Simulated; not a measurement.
```xyz
8
Lattice="3.074 0.000 0.000 -1.537 2.662 0.000 0.000 0.000 13.744" Properties=species:S:1:pos:R:3 pbc="T T T" subject="Which settings matter for the resistivity of Nb2AlC (P6_3/mmc)" method="DFT LDA, scalar-relativistic, plane waves, PAW; PAW set soft_1" program="unnamed code" settings_of_one_run="cutoff 420 eV, 12×12×3 k-mesh, Methfessel-Paxton occupations, smearing width 0.2 eV, 12×12×8 scattering mesh, 3×3×1 q-mesh, PAW set soft 1" cost="14 runs, 79 min in all on 8 threads of Arm Neoverse V2, shared host (the runs of this entry)" notes="The q mesh has one point along an axis, so branches along it are rough. The resistivity is not converged: the component that moves most changes by 55 % between the two finest meshes at 300 K. In the run quoted no mode is imaginary at the wavevectors of the 3×3×1 mesh; another run of the session found or stopped at an imaginary mode. The q mesh has a single point along one axis, so the branches along it come from the interpolation and are rough. Only scattering by harmonic phonons counts; impurities, grain boundaries and thermal expansion are left out." run="LDA, q 3×3×1, k 12×12×3, scattering 12×12×8 (k mesh 12×12×3)" coupling_constant_lambda="0.385" log_mean_phonon_energy_omega_log="26.6 meV" states_at_the_fermi_level="1.98 states/eV/spin/cell" resistivity_at_300_k="12.5, 12.5, 53.6 μΩ cm (xx, yy, zz)" drude_plasma_energy="5.39, 5.39, 2.54 eV (xx, yy, zz)" resistivity_times_mean_free_path="10.1, 10.1, 35.6 × 10⁻¹⁶ Ω m² (xx, yy, zz)" hall_coefficient_at_300_k="-38, -38, -1.5 (field along x, y, z) × 10⁻¹¹ m³/C" change_between_its_two_finest_scattering_meshes="λ 30 %, resistivity at 300 K 55 %" time_of_that_run="15 min"
Al    0.000    1.775   10.308
Al    1.537    0.887    3.436
Nb    0.000    1.775    1.227
Nb    1.537    0.887    8.099
Nb    1.537    0.887   12.517
Nb    0.000    1.775    5.645
C     0.000    0.000    0.000
C     0.000    0.000    6.872
```

[Logs are printed without paths, hosts, clocks, repeated set-up lines and the standing remarks that a program may print on its own settings, such as how far it seeks lower states.]

[Hosts, paths, dates, database ids (printed as entryN), source tags and the programs' standing remarks are cut or masked in the printed files.]
